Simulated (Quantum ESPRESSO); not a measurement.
# SiC (Moissanite 3C): pressure against volume, fitted and tested on a withheld row

System: SiC (Moissanite 3C), 1 Si and 1 C in the cell, space group F-43m. From the study “SiC (Moissanite 3C): the LO frequency by hand”.

Method: DFT LDA, scalar-relativistic, plane waves, GBRV ultrasoft pseudopotentials (Quantum ESPRESSO 7.5). Settings shared by all rows: cutoff 55 Ry, 12×12×12 k-mesh, fixed occupations, SCF threshold 1.00e-12 Ry.

Each row is one run; the cell is scaled evenly and the fractional positions agree within 0.0002.

Computed values, one withheld (times on 4 MPI ranks of Intel Xeon Platinum 8375C at 2.90GHz (Ice Lake), shared host):

| volume (Å³/atom) | pressure (GPa) | time |
| --- | --- | --- |
| 9.5277 | 16.06 | 3.9 s |
| 9.8318 | 7.49 | 3.9 s |
| 10.136 | 0.08 | 3.9 s |
| 10.44 | ? | 4 s |
| 10.744 | -11.84 | 4.1 s |

**Question.** Choose a law, fit it, and give the withheld pressure (volume = 10.44 Å³/atom).

**Law.** The bulk modulus is B = −dP/d ln V, and it changes with volume, so the pressure is fitted as a parabola in u = ln(V/10.136). In symbols, P = c0 + c1 u + c2 u², with pressure in GPa.

**Fit.** Least squares on 4 rows gives c0 = 0.066397, c1 = -230.514 and c2 = 449.209.

| volume (Å³/atom) | u | computed | fit | computed − fit |
| --- | --- | --- | --- | --- |
| 9.5277 | -0.06189 | 16.06 | 16.054 | 0.006 |
| 9.8318 | -0.030471 | 7.49 | 7.508 | -0.018 |
| 10.136 | 0 | 0.08 | 0.066 | 0.014 |
| 10.744 | 0.058254 | -11.84 | -11.838 | -0.002 |

At V = 10.136, where u = 0, the slope gives B = −dP/d ln V = 231 GPa. The fit crosses zero pressure at u = 2.9e-4, V = 10.14 Å³/atom.

**Prediction.** At volume = 10.44 Å³/atom, u = 0.029551, so the law predicts -6.353 GPa. The computed value is -6.31 GPa, 0.043 above the prediction (0.7 % of it). The row lies between fitted rows, so this is an interpolation.

[Hosts, paths, dates, database ids (printed as entryN), source tags and the programs' standing remarks are cut or masked in the printed files.]
